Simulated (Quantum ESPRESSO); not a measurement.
## Magnetic state of CaSi3Ir from several starts

Wanted: the moments of CaSi3Ir and the energy of each order that was tried.

Method: LDA; plane waves with GBRV 1.5 LDA potentials, no spin-orbit coupling, in Quantum ESPRESSO 7.5.

Report form: the programs' logs are mostly left out.

## 1. The starting structure

Symmetry: I4mm, No. 107, tetragonal system. The conventional cell has a = 4.189 Å, b = 4.189 Å, c = 9.887 Å, α = 90.00°, β = 90.00°, γ = 90.00°. Nearest to Ca lie 12 Si at 3.10 to 3.31 Å and 4 Ir at 3.30 Å. Nearest to Si lie 1 Ir at 2.35 Å and 4 Si at 2.57 Å and 4 Ca at 3.10 Å. Si has 2 Ir at 2.37 Å and 6 Si at 2.57 to 2.96 Å and 4 Ca at 3.17 to 3.31 Å nearest. Nearest to Ir lie 5 Si at 2.35 to 2.37 Å and 4 Ca at 3.30 Å. Farther neighbours are not listed.

The cell comes from Materials Project 2023-11-01, a database of computed structures, and need not be the stable phase.

## 2. Run 1 (ferro +)

The signs are those of the starting moments on the seeded atoms, the atoms that are given a moment.

Input file pw.in:

```
&CONTROL
  calculation = 'scf'
  prefix = 'pwscf'
  outdir = './tmp'
  pseudo_dir = './pseudo'
  disk_io = 'nowf'
/
&SYSTEM
  ibrav = 0
  celldm(1) = 8
  nat = 5
  ntyp = 3
  ecutwfc = 40
  ecutrho = 280
  nbnd = 28
  occupations = 'smearing'
  smearing = 'fd'
  degauss = 0.00734986
  nspin = 2
  starting_magnetization(1) = 0
  starting_magnetization(2) = 0
  starting_magnetization(3) = 0.0667
/
&ELECTRONS
  conv_thr = 1d-08
  electron_maxstep = 150
  mixing_beta = 0.3
/
ATOMIC_SPECIES
Ca     40.0780 ca_lda_v1.uspp.F.UPF
Si     28.0850 si_lda_v1.uspp.F.UPF
Ir    192.2170 ir_lda_v1.2.uspp.F.UPF
CELL_PARAMETERS alat
  -0.4947547005156    0.4947547005156    1.1676812460340
   0.4947547005156   -0.4947547005156    1.1676812460340
   0.4947547005156    0.4947547005156   -1.1676812460340
ATOMIC_POSITIONS crystal
Ca      0.9999746500    0.9999746500    0.0000000000
Si      0.4089519400    0.4089519400    0.0000000000
Si      0.2590425900    0.7590425900    0.5000000000
Si      0.7590425900    0.2590425900    0.5000000000
Ir      0.6471182400    0.6471182400    0.0000000000
K_POINTS automatic
8 8 8 0 0 0
```

Command:

```bash
> OMP_NUM_THREADS=1 mpirun -n 4 pw.x -nk 4 -in pw.in > pw.out
```

It took 2.5 min on 4 MPI ranks of Arm Neoverse N1, shared host; peak memory 0.72 GiB; 9.8 min of CPU time.

The spin moment in the atom's sphere vanishes on all atoms.

Read from the output:

```yaml
smearing_term_ts: 0.06154 eV
magnetization: 0 μB
absolute_magnetization: 0 μB
final_state: non-magnetic
```

Valence density in the ac plane of the conventional cell at fractional y = 0.000, with atoms of Ca and Si and Ir within 0.2 Å of it. It is the smooth field of the valence electrons, not physical close to the nuclei.

Values in units of 1e0 e/Å³, 24 rows by 14 columns, each cell a mean:
```
 4.1  4.0  1.7  0.4  0.1  0.1  0.1  0.1  0.1  0.1  0.2  0.8  2.8  4.4
 2.1  1.4  0.5  0.2  0.1  0.1  0.1  0.1  0.1  0.1  0.1  0.3  0.9  1.8
 0.2  0.2  0.1  0.1  0.1  0.2  0.2  0.2  0.2  0.2  0.1  0.1  0.1  0.2
 0.1  0.1  0.1  0.2  0.2  0.3  0.4  0.4  0.3  0.3  0.2  0.1  0.1  0.1
 0.2  0.2  0.2  0.3  0.3  0.3  0.2  0.3  0.3  0.3  0.3  0.2  0.2  0.2
 0.5  0.4  0.4  0.4  0.4  0.3  0.7  1.6  0.2  0.4  0.4  0.4  0.4  0.5
 3.1  2.0  1.0  0.7  0.6  0.4  0.2  0.3  0.3  0.5  0.6  0.8  1.4  2.6
 2.9  5.7  2.7  0.9  0.6  0.5  0.4  0.4  0.4  0.5  0.7  1.5  4.3  5.1
-5.8  5.4  3.4  1.0  0.4  0.3  0.2  0.2  0.3  0.3  0.6  1.7  5.3  1.2
 5.3  4.3  1.7  0.6  0.3  0.2  0.1  0.1  0.1  0.2  0.4  0.9  2.8  5.2
 1.3  1.0  0.6  0.3  0.2  0.1  0.1  0.1  0.1  0.1  0.2  0.4  0.7  1.2
 0.6  0.5  0.4  0.2  0.1  0.1  0.1  0.1  0.1  0.1  0.2  0.3  0.4  0.6
 0.4  0.4  0.4  0.3  0.2  0.1  0.1  0.1  0.1  0.1  0.2  0.3  0.4  0.4
 1.0  0.2  0.3  0.3  0.2  0.2  0.1  0.1  0.1  0.2  0.3  0.3  0.3  0.4
 1.0  0.2  0.4  0.4  0.3  0.3  0.2  0.2  0.2  0.3  0.3  0.4  0.3  0.4
 0.3  0.4  0.4  0.4  0.4  0.4  0.4  0.4  0.4  0.4  0.4  0.4  0.4  0.3
 0.3  0.3  0.3  0.3  0.4  0.4  0.2  0.3  0.3  0.4  0.4  0.3  0.3  0.3
 0.2  0.2  0.2  0.3  0.3  0.2  0.7  1.6  0.2  0.3  0.3  0.2  0.2  0.2
 0.1  0.1  0.1  0.2  0.3  0.3  0.2  0.3  0.2  0.3  0.2  0.2  0.1  0.1
 0.1  0.1  0.1  0.1  0.2  0.3  0.3  0.4  0.3  0.3  0.2  0.1  0.1  0.1
 0.1  0.1  0.1  0.1  0.1  0.2  0.2  0.2  0.2  0.2  0.1  0.1  0.1  0.1
 0.5  0.4  0.2  0.1  0.1  0.1  0.1  0.1  0.1  0.1  0.1  0.1  0.3  0.5
 3.6  2.5  0.9  0.2  0.1  0.1  0.1  0.1  0.1  0.1  0.1  0.5  1.6  3.2
 3.1  4.5  2.1  0.5  0.1  0.1  0.1  0.1  0.1  0.1  0.2  1.0  3.4  4.2
```
Columns run along a (4.2 Å), rows up along c (9.9 Å), edges of the conventional cell, whose origin can differ from the input's. Atoms in or near the plane, at fractional coordinates: Ca at (0.00, 0.00), Si at (0.00, 0.41), Si at (0.50, 0.26), Si at (0.50, 0.76), Ir at (0.00, 0.65).

## 3. Run 2, typed as antiferro q=(0,1/2,0) +−

This order needs a doubled cell of 10 atoms. The wavevector q is in fractions of the reciprocal vectors of the crystal's primitive cell, as the cells of these inputs are built from it; moments change sign between cells as cos(2π q·R).

Input file pw.in:

```
&CONTROL
  calculation = 'scf'
  prefix = 'pwscf'
  outdir = './tmp'
  pseudo_dir = './pseudo'
  disk_io = 'nowf'
/
&SYSTEM
  ibrav = 0
  celldm(1) = 8
  nat = 10
  ntyp = 4
  ecutwfc = 40
  ecutrho = 280
  nbnd = 50
  occupations = 'smearing'
  smearing = 'fd'
  degauss = 0.00734986
  nspin = 2
  starting_magnetization(1) = 0
  starting_magnetization(2) = 0
  starting_magnetization(3) = 0.0667
  starting_magnetization(4) = -0.0667
/
&ELECTRONS
  conv_thr = 2d-08
  electron_maxstep = 150
  mixing_beta = 0.3
/
ATOMIC_SPECIES
Ca     40.0780 ca_lda_v1.uspp.F.UPF
Si     28.0850 si_lda_v1.uspp.F.UPF
Ir1   192.2170 ir_lda_v1.2.uspp.F.UPF
Ir2   192.2170 ir_lda_v1.2.uspp.F.UPF
CELL_PARAMETERS alat
  -0.4947547005156    0.4947547005156    1.1676812460340
   0.9895094010312   -0.9895094010312    2.3353624920680
   0.4947547005156    0.4947547005156   -1.1676812460340
ATOMIC_POSITIONS crystal
Ca      0.9999746500    0.4999873250    0.0000000000
Ca      0.9999746500    0.9999873250    0.0000000000
Si      0.4089519400    0.2044759700    0.0000000000
Si      0.4089519400    0.7044759700    0.0000000000
Si      0.2590425900    0.3795212950    0.5000000000
Si      0.2590425900    0.8795212950    0.5000000000
Si      0.7590425900    0.1295212950    0.5000000000
Si      0.7590425900    0.6295212950    0.5000000000
Ir1     0.6471182400    0.3235591200    0.0000000000
Ir2     0.6471182400    0.8235591200    0.0000000000
K_POINTS automatic
8 4 8 0 0 0
```

Wall time 17 min (4 MPI ranks); peak memory 1.5 GiB.

Spin moment in the atom's sphere by atom:

```
atom  spin moment in the atom's sphere (μB)
 Ca1                                 0.0000
 Ca2                                 0.0000
 Si3                                 0.0000
 Si4                                 0.0000
 Si5                                 0.0000
 Si6                                 0.0000
 Si7                                 0.0000
 Si8                                 0.0000
 Ir9                                 0.0001
Ir10                                -0.0001
```

This step gave:

```yaml
smearing_term_ts: 0.1231 eV
magnetization: 0 μB
absolute_magnetization: 0 μB
final_state: non-magnetic
```

Valence density in the ab plane at fractional z = 0.000, with atoms of Ca and Si and Ir within 0.2 Å of it. It is the smooth field of the valence electrons, not physical close to the nuclei.

Ten even steps from '_' (-0.61 × 1e0 e/Å³) to '@' (5.27 × 1e0 e/Å³), each cell a mean:
```
##%%==......................::**
--==::..........::::..........::
..............::==##**--........
..............::**@@__%%==......
................--@@__**%%::....
................::--**%%**::....
............::........::::......
................................
................................
................................
++::......................::++**
****::....................::**%%
##%%==......................::**
--==::..........::::..........::
..............::==##**--........
..............::**@@__%%==......
................--@@__**%%::....
................::--**%%**::....
............::........::::......
................................
................................
................................
++::......................::++**
****::....................::**%%
```
Columns run along a (5.8 Å), rows up along b (11.5 Å). Atoms in or near the plane, at fractional coordinates: Ca at (0.00, 0.50), Ca at (0.00, 0.00), Si at (0.41, 0.20), Si at (0.41, 0.70), Ir at (0.65, 0.32), Ir at (0.65, 0.82).

## 4. Run 3 (antiferro q=(1/2,1/2,1/2) +−)

This order needs a doubled cell of 10 atoms.

Input file pw.in:

```
&CONTROL
  calculation = 'scf'
  prefix = 'pwscf'
  outdir = './tmp'
  pseudo_dir = './pseudo'
  disk_io = 'nowf'
/
&SYSTEM
  ibrav = 0
  celldm(1) = 8
  nat = 10
  ntyp = 4
  ecutwfc = 40
  ecutrho = 280
  nbnd = 50
  occupations = 'smearing'
  smearing = 'fd'
  degauss = 0.00734986
  nspin = 2
  starting_magnetization(1) = 0
  starting_magnetization(2) = 0
  starting_magnetization(3) = 0.0667
  starting_magnetization(4) = -0.0667
/
&ELECTRONS
  conv_thr = 2d-08
  electron_maxstep = 150
  mixing_beta = 0.3
/
ATOMIC_SPECIES
Ca     40.0780 ca_lda_v1.uspp.F.UPF
Si     28.0850 si_lda_v1.uspp.F.UPF
Ir1   192.2170 ir_lda_v1.2.uspp.F.UPF
Ir2   192.2170 ir_lda_v1.2.uspp.F.UPF
CELL_PARAMETERS alat
  -0.9895094010312    0.9895094010312    2.3353624920680
   0.0000000000000    0.0000000000000    2.3353624920680
   0.0000000000000    0.9895094010312    0.0000000000000
ATOMIC_POSITIONS crystal
Ca      0.0000000000    0.9999746500    0.0000000000
Ca      0.5000000000    0.9999746500    0.0000000000
Si      0.0000000000    0.4089519400    0.0000000000
Si      0.5000000000    0.4089519400    0.0000000000
Si      0.5000000000    0.7590425900    0.5000000000
Si      0.0000000000    0.7590425900    0.5000000000
Si      0.0000000000    0.2590425900    0.5000000000
Si      0.5000000000    0.2590425900    0.5000000000
Ir1     0.0000000000    0.6471182400    0.0000000000
Ir2     0.5000000000    0.6471182400    0.0000000000
K_POINTS automatic
4 8 8 0 0 0
```

The job ended after 8.4 min (4 MPI ranks; peak memory 1.3 GiB).

Spin moment in the atom's sphere by atom:

(Unchanged from step 3.)

Read from the output:

```yaml
smearing_term_ts: 0.1231 eV
magnetization: 0 μB
absolute_magnetization: 0 μB
final_state: non-magnetic
```

## 5. Start 4: no spin polarisation

Input file pw.in:

```
&CONTROL
  calculation = 'scf'
  prefix = 'pwscf'
  outdir = './tmp'
  pseudo_dir = './pseudo'
  disk_io = 'nowf'
/
&SYSTEM
  ibrav = 0
  celldm(1) = 8
  nat = 5
  ntyp = 3
  ecutwfc = 40
  ecutrho = 280
  nbnd = 27
  occupations = 'smearing'
  smearing = 'fd'
  degauss = 0.00734986
/
&ELECTRONS
  conv_thr = 1d-08
  electron_maxstep = 150
  mixing_beta = 0.3
/
ATOMIC_SPECIES
Ca     40.0780 ca_lda_v1.uspp.F.UPF
Si     28.0850 si_lda_v1.uspp.F.UPF
Ir    192.2170 ir_lda_v1.2.uspp.F.UPF
CELL_PARAMETERS alat
  -0.4947547005156    0.4947547005156    1.1676812460340
   0.4947547005156   -0.4947547005156    1.1676812460340
   0.4947547005156    0.4947547005156   -1.1676812460340
ATOMIC_POSITIONS crystal
Ca      0.9999746500    0.9999746500    0.0000000000
Si      0.4089519400    0.4089519400    0.0000000000
Si      0.2590425900    0.7590425900    0.5000000000
Si      0.7590425900    0.2590425900    0.5000000000
Ir      0.6471182400    0.6471182400    0.0000000000
K_POINTS automatic
8 8 8 0 0 0
```

Elapsed: 73 s, on 4 MPI ranks; peak memory 0.66 GiB; 4.8 min of CPU time.

Read from the output:

* smearing term TS: 0.06154 eV
* final state: non-magnetic (no spin polarisation)

## 6. Energies of the orders

An order is kept where moments of 0.15 μB or more survive with the typed signs; meshes match where a doubled cell samples the same k points as the first cell.

Orders:

```
                       start   final state  typed order kept  energy over the lowest (meV a seeded atom)  largest site moment (μB)  net moment (μB a cell of the first run)  mesh matched  CPU time (s)
                     ferro +  non-magnetic                no                                           0                         0                                        0           yes         589.6
    antiferro q=(0,1/2,0) +-  non-magnetic                no                                           0                         0                                        0           yes          4019
antiferro q=(1/2,1/2,1/2) +-  non-magnetic                no                                     0.04264                         0                                        0           yes          2013
        no spin polarisation  non-magnetic                 -                                           0                         0                                        0           yes         289.6
```

## 7. Summary of results

| Property | Result |
| --- | --- |
| lowest state found | non-magnetic (from ferro +, antiferro q=(0,1/2,0) +-, antiferro q=(1/2,1/2,1/2) +- and no spin polarisation) |
| largest site moment | 0 μB |

The lowest state carries no moment, and no start kept one. This is the lowest of 4 collinear or spinless starts, no proof of the ground state. Energies are free energies at an electronic temperature of 1160 K, which lowers moments and differences where the moments are itinerant.

[Logs and program files are shortened in this print: banners, set-up blocks, solver, clock and traceback lines can be left out without a mark of their own.]

[Logs are printed without paths, hosts, clocks, repeated set-up lines and the standing remarks that a program may print on its own settings, such as how far it seeks lower states.]

[Hosts, paths, dates, database ids (printed as entryN), source tags and the programs' standing remarks are cut or masked in the printed files.]

[Where a cell is said to come from a database of computed structures, the database is the Materials Project.]
